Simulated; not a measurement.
# Charge state 0 of Si_C in C (Fd-3m)

How does the lattice of C (Fd-3m) respond to Si_C at charge 0, and which states lie at the filling edge? The model is a cell of 128 host atoms with 1 C taken out and 1 Si put in.

Calculated with an electronic-structure code; plane-wave PAW DFT, PBEsol; relaxation and single points of a defect supercell.

## 1. The structure

The cell holds 128 atoms: 127 C and 1 Si. Its edges and angles: a = 10.052 Å, b = 10.052 Å, c = 10.052 Å, α = 60.0°, β = 60.0°, γ = 60.0°. It derives from C (space group Fd-3m). Nearest the centre at fractional (0.500, 0.500, 0.500): Si85 at 0.00 Å, C86 at 1.54 Å, C54 at 1.54 Å, C78 at 1.54 Å, C84 at 1.54 Å, C53 at 2.51 Å, C55 at 2.51 Å, C83 at 2.51 Å.

Known beforehand: the electronic dielectric constant, 5.87, and the static one, 5.87, from a response run on this crystal (DFPT, PBEsol) at that run's own cell.

The cell's shortest repeat is 10.1 Å.

## 2. Geometry, PBEsol

Random displacements of about 0.05 Å break the site symmetry at the start, so that the relaxation can reach a distorted minimum if there is one. Forces are taken at one point at (¼, ¼, ¼).

The input, q0.relax/input.yaml:

```yaml
crystal:
  lattice:
    - [0.0, 1.77688093, 1.77688093]
    - [1.77688093, 0.0, 1.77688093]
    - [1.77688093, 1.77688093, 0.0]
  atoms:
    - { symbol: C, position: [0.0, 0.0, 0.0] }
    - { symbol: C, position: [0.25, 0.25, 0.25] }
  supercell: [4, 4, 4]
  defects: [{ substitution: { at: 84, symbol: Si } }]
basis:
  ecutwfc: 420
  xc_grid: 2
hamiltonian:
  xc: pbesol
  pseudopotentials: { kind: paw, paw: { folder: soft_1 }, xc_functional: pbe }
kpoints:
  mp_grid: { grid: [1, 1, 1], shift: [0.25, 0.25, 0.25] }
scf:
  occupations: { method: fixed }
  max_iter: 60
output:
  forces: true
  charged_corrections: { epsilon: 5.87, static_epsilon: 5.87 }
relax:
  f_tol: 0.02
  max_steps: 80
  random_displacement: { amplitude: 0.05, seed: 6243 }
checkpoint:
  write: "../q0.relax.run"
  compress: false
  write_wavefunctions: true
  write_every: 100000
```

On the command line:

```bash
dft run input.yaml --threads 4 --pin off --max-ram 7536MiB --backend cpu --events-out ev --progress --plain --runs-dir out
```

Numbers of over 12 decimals in the logs are rounded to 6 here.

Log:

```text
[... repeated set-up lines and file paths are left out, and long positions are rounded to six places ...]
Engine: dft, aarch64-unknown-linux-gnu
Pseudopotentials: kind: paw
Pseudopotential: C, paw, valence charge 4, recommended cutoff 420 eV (normal), soft_1/C.paw
Pseudopotential: Si, paw, valence charge 4, recommended cutoff 420 eV (normal), soft_1/Si.paw
Functional definition: PBEsol
  exchange = pbesol_x
  correlation = pbesol_c
Crystal: 128 atoms, lattice volume = 718.100 Å³
Basis set: ecut = 420 eV, 14163 PW (Γ), exchange–correlation on 144×144×144 points (8 copies of the dense FFT grid, shifted against one another)
Bands: 384, of which v1, the nominal top of the filled ones, is band 256 counted from 1 (255 counted from 0)
Symmetry: 1 space group operations
k-points: 1
Non-local potential: C, projectors of the file, l = 0: 2, l = 1: 2, l = 2: 1
Non-local potential: Si, projectors of the file, l = 0: 2, l = 1: 2, l = 2: 1
PAW form: soft (Blöchl's): semilocal exchange-correlation on the pseudo side does not see the compensation charge
PAW frozen core: C, regenerated for the run's functional, and the local potential with it (the file was generated under x = pbe(κ = 0.804, μ = 0.219515), c = pbe(β = 0.066725))
PAW frozen core: Si, regenerated for the run's functional, and the local potential with it (the file was generated under x = pbe(κ = 0.804, μ = 0.219515), c = pbe(β = 0.066725))
PAW one-centre angular grid: C, 110 points (default); XC on 64 Gauss nodes
PAW one-centre angular grid: Si, 110 points (default); XC on 64 Gauss nodes
Initial density: superposition of atomic densities (chi_scale 0.1, normalization cell, long waves kept (reshape's long-wave potential 0.16 eV rms))
Initial wavefunctions: pseudopotential atomic-orbital guess
Functional: x = pbesol(κ = 0.804, μ = 0.123457), c = pbesol(β = 0.046)
SCF iter   1: F=—  HF=-31970.563523 eV  |F-HF|=—  |Δ(HF+E_count)|=         —  Δρ=1.46e-1  dr2=1.13e2  ethr=3.10e-3  ⟨swp⟩=5.0  Hψ=1305  notcnv=0  defer=124
preconditioner: auto → Resta (q_TF=auto, 2.579 Å⁻¹)  ε∞=4.3  [insulator: Δε(μ)=4.527 eV  Ē_g=17.221 eV  n_scr=180 (ndim 8)  ℏωp=31.4 eV  f_vac=0.000  ε∞_Penn≈4.3]
SCF iter   2: F=—  HF=-31939.505533 eV  |F-HF|=—  |Δ(HF+E_count)|=    3.11e1  Δρ=7.76e-2  dr2=3.19e1  ethr=3.10e-3  ⟨swp⟩=3.0  Hψ=662  notcnv=0  defer=123
SCF iter   3: F=—  HF=-31927.244304 eV  |F-HF|=—  |Δ(HF+E_count)|=    1.23e1  Δρ=8.30e-3  dr2=3.43e-1  ethr=3.10e-3  ⟨swp⟩=3.0  Hψ=539  notcnv=0  defer=125
SCF iter   4: F=—  HF=-31927.286080 eV  |F-HF|=—  |Δ(HF+E_count)|=   4.18e-2  Δρ=2.85e-3  dr2=2.87e-2  ethr=6.70e-5  ⟨swp⟩=4.0  Hψ=653  notcnv=0  defer=126
SCF iter   5: F=—  HF=-31927.306184 eV  |F-HF|=—  |Δ(HF+E_count)|=   2.01e-2  Δρ=5.67e-4  dr2=1.76e-3  ethr=5.61e-6  ⟨swp⟩=2.0  Hψ=519  notcnv=0  defer=126
SCF iter   6: F=—  HF=-31927.305715 eV  |F-HF|=—  |Δ(HF+E_count)|=   4.69e-4  Δρ=1.21e-4  dr2=6.34e-5  ethr=3.44e-7  ⟨swp⟩=2.0  Hψ=514  notcnv=0  defer=124
SCF iter   7: F=-31927.305745 eV  HF=-31927.305745 eV  |F-HF|=2.16e-8  |Δ(HF+E_count)|=   3.02e-5  Δρ=2.77e-5  dr2=3.14e-6  ethr=1.95e-9  ⟨swp⟩=4.0  Hψ=1027  notcnv=0
SCF 1 converged in 7 iterations: F = -31927.305745 eV  dr2 = 3.14e-6
  greatest PAW one-centre occupation: 0.823 electrons in one spin orbital (limit 2), on the Si atom at site 84 (counted from 0), in its partial waves of l = 0
relax step   1: F+E_penalty+E_count = -31927.30574548 eV  Δ(F+E_penalty+E_count) = +0.000e0 eV  max|allowed force component| = 1.017e1 eV/Å  Δτ_max = 0.0000 Å  (7 SCF iters, dr2 threshold 1.00e-5 eV, accepted)
[... the SCF cycles and remarks between the steps are left out from here to the last step ...]
relax step   2: F+E_penalty+E_count = -31937.21716024 eV  Δ(F+E_penalty+E_count) = -9.911e0 eV  max|allowed force component| = 4.478e0 eV/Å  Δτ_max = 0.1203 Å  (5 SCF iters, dr2 threshold 1.00e-4 eV, accepted)
relax step   3: F+E_penalty+E_count = -31939.67437648 eV  Δ(F+E_penalty+E_count) = -2.457e0 eV  max|allowed force component| = 4.449e-1 eV/Å  Δτ_max = 0.1187 Å  (5 SCF iters, dr2 threshold 1.00e-4 eV, accepted)
relax step   4: F+E_penalty+E_count = -31939.68434561 eV  Δ(F+E_penalty+E_count) = -9.969e-3 eV  max|allowed force component| = 2.363e-1 eV/Å  Δτ_max = 0.0208 Å  (4 SCF iters, dr2 threshold 1.24e-5 eV, accepted)
relax step   5: F+E_penalty+E_count = -31939.69610527 eV  Δ(F+E_penalty+E_count) = -1.176e-2 eV  max|allowed force component| = 5.955e-2 eV/Å  Δτ_max = 0.0072 Å  (4 SCF iters, dr2 threshold 3.49e-6 eV, accepted)
SCF iter   1: F=—  HF=-31939.697353 eV  |F-HF|=—  |Δ(HF+E_count)|=         —  Δρ=1.61e-4  dr2=1.31e-4  ethr=3.04e-7  ⟨swp⟩=5.0  Hψ=724  notcnv=0  defer=126
SCF iter   2: F=—  HF=-31939.697332 eV  |F-HF|=—  |Δ(HF+E_count)|=   2.16e-5  Δρ=7.59e-5  dr2=2.28e-5  ethr=2.57e-8  ⟨swp⟩=3.0  Hψ=572  notcnv=0  defer=122
SCF iter   3: F=—  HF=-31939.696631 eV  |F-HF|=—  |Δ(HF+E_count)|=   7.00e-4  Δρ=1.22e-5  dr2=6.01e-7  ethr=4.44e-9  ⟨swp⟩=2.0  Hψ=451  notcnv=0  defer=122
SCF iter   4: F=-31939.696631 eV  HF=-31939.696631 eV  |F-HF|=6.93e-9  |Δ(HF+E_count)|=   9.68e-8  Δρ=2.14e-6  dr2=2.44e-8  ethr=1.95e-11  ⟨swp⟩=4.0  Hψ=1089  notcnv=0
SCF 6 converged in 4 iterations: F = -31939.696631 eV  dr2 = 2.44e-8
relax step   6: F+E_penalty+E_count = -31939.69663128 eV  Δ(F+E_penalty+E_count) = -5.260e-4 eV  max|allowed force component| = 1.816e-2 eV/Å  Δτ_max = 0.0012 Å  (4 SCF iters, accepted)
NSCF: frozen V_eff on 1 k-points
the band table was solved once a step of the walk had ended and its energy, with any forces and stress, was formed, with the checks that follow a solve (1810 applications of the Hamiltonian). They found nothing against the state; [...]
SCF converged after 4 iterations
Free energy (F): -31939.696631 eV
Harris-Foulkes:  -31939.696631 eV  (|F-HF|=6.93e-9)
Internal energy: -31939.696631 eV  (E = F + TS)
E sigma→0 (E₀):  -31939.696631 eV
Fermi energy:    13.527174 eV
--- Per-component energies (eV) ---
  E_band       = 2348.126381
  E_kinetic    = 11533.219329
  E_local      = -6986.156794  (includes V_loc(G=0)·N_el)
  E_nonlocal   = 2946.752061
  E_hartree    = 1694.222576
  E_xc         = -6097.790129
  E_vxc        = -7533.826050  (∫ρ·V_xc dr)
  E_paw        = -12705.798846  (= ΣΔE_a)
  E_vpaw       = -1000.310060  (= ΣTr[D̂ρ^β])
  E_aug_tail   = 0.002645  (compensation charges beyond the density's cutoff)
  E_ewald      = -22326.858795
  E_core_change = 2.711322  (= ΣΔE_core)
  E_smearing   = -0.000000  (= −TS)
  E_closure    = -0.000000  (closes the sum)
  Σ components = -31939.696631   (vs F -31939.696631, Δ=0.00e0)
--- Forces (eV/Å), atoms counted from 1 ---
  atom   1  C     -0.00159026    -0.00053156    -0.00107162
  atom   2  C      0.00185112     0.00229294     0.00365146
  [... 50 atoms left out ...]
  atom  53  C     -0.00298220    -0.00137656     0.00065110
  atom  54  C      0.01119236     0.00424797    -0.00093272
  atom  55  C     -0.00119863    -0.00333464    -0.00008337
  [... 5 atoms left out ...]
  atom  61  C     -0.00148243    -0.00095537    -0.00209289
  [... 16 atoms left out ...]
  atom  78  C      0.00223735     0.01158935    -0.00083556
  atom  79  C     -0.00169134    -0.00248097    -0.00053179
  [... 4 atoms left out ...]
  atom  84  C      0.00212433     0.00236547     0.00823469
  atom  85  Si    -0.01596429    -0.01816315    -0.00831316
  atom  86  C      0.00836472     0.01081109     0.00709890
  atom  87  C     -0.00283815    -0.00289447    -0.00293416
  [... 41 atoms left out ...]
  max |Σ_I F_I| component: 1.60e-5 eV/Å
--- Band table (eV) ---
  k-point 0: bands = ["-7.9584", "-7.0912", "-6.5412", "-6.5411", [... 376 left out ...] "24.5346", "24.5346", "24.6038", "24.6039"]
--- Relaxed structure (6 steps of the walk, 6 accepted, 0 SCFs on fresh bases) ---
  F+E_penalty+E_count = -31939.69663128 eV   max|allowed force component| = 1.816e-2 eV/Å
  atoms:
    - { symbol: C, position: [-0.000505, 0.000269, 7.120556931425711e-5] }
    - { symbol: C, position: [0.062033, 0.062806, 0.062613] }
    [... 50 atoms left out ...]
    - { symbol: C, position: [0.244483, 0.501030, 0.500833] }
    - { symbol: C, position: [0.289681, 0.570297, 0.570083] }
    - { symbol: C, position: [0.244368, 0.501070, 0.753584] }
    [... 5 atoms left out ...]
    - { symbol: C, position: [0.244370, 0.753784, 0.500871] }
    [... 16 atoms left out ...]
    - { symbol: C, position: [0.569525, 0.290451, 0.570088] }
    - { symbol: C, position: [0.500303, 0.245136, 0.753585] }
    [... 4 atoms left out ...]
    - { symbol: C, position: [0.569518, 0.570286, 0.290270] }
    - { symbol: Si, position: [0.499499, 0.500264, 0.500107] }
    - { symbol: C, position: [0.569549, 0.570330, 0.570122] }
    - { symbol: C, position: [0.500354, 0.501129, 0.753479] }
    [... 41 atoms left out ...]
```

The job ended after 89 s (4 threads of Arm Neoverse V1, shared host; peak memory 1.9 GiB; 5.5 min of CPU time).

The steps of the relaxation:

```csv
step,energy less that of the first step (eV),largest force component (eV/Å)
1,0.0000,10.1654
2,-9.9114,4.4776
3,-12.3686,0.4449
4,-12.3786,0.2363
5,-12.3904,0.0595
6,-12.3909,0.0182
```

The atoms that moved most (Å, from the sites as typed, ahead of the random displacement, the mean shift of all atoms taken out):

```csv
atom,dx,dy,dz,length
C86,0.107,0.107,0.107,0.185
C78,-0.106,0.106,-0.106,0.183
C54,0.106,-0.106,-0.106,0.183
C84,-0.106,-0.106,0.106,0.183
C79,-0.012,0.030,-0.031,0.045
C109,-0.031,0.030,-0.012,0.045
C55,0.030,-0.012,-0.031,0.045
C61,0.030,-0.031,-0.012,0.045
```

The largest force component ends at 0.0182 eV/Å, within the tolerance of 0.02 eV/Å. The energy fell by 12.39 eV, counted from the randomly displaced start.

Neighbours of Si85 at the end:

```csv
atom,distance (Å)
C78,1.722
C54,1.722
C84,1.722
C86,1.725
C87,2.555
C117,2.556
C93,2.556
C77,2.556
C53,2.556
C83,2.556
C79,2.556
C55,2.556
C109,2.556
C61,2.556
C91,2.557
C115,2.557
```

(Continued in part 2 of 2.)

[Logs are printed without paths, hosts, clocks, repeated set-up lines and the standing remarks that a program may print on its own settings, such as how far it seeks lower states.]

[Hosts, paths, dates, database ids (printed as entryN), source tags and the programs' standing remarks are cut or masked in the printed files.]

[A defect's name tells the site on which it was built; relaxed atoms can leave that site.]

[For some hosts the program warned that the k-mesh of the response run may be too coarse for force constants and the static dielectric constant; such warnings are not shown here.]
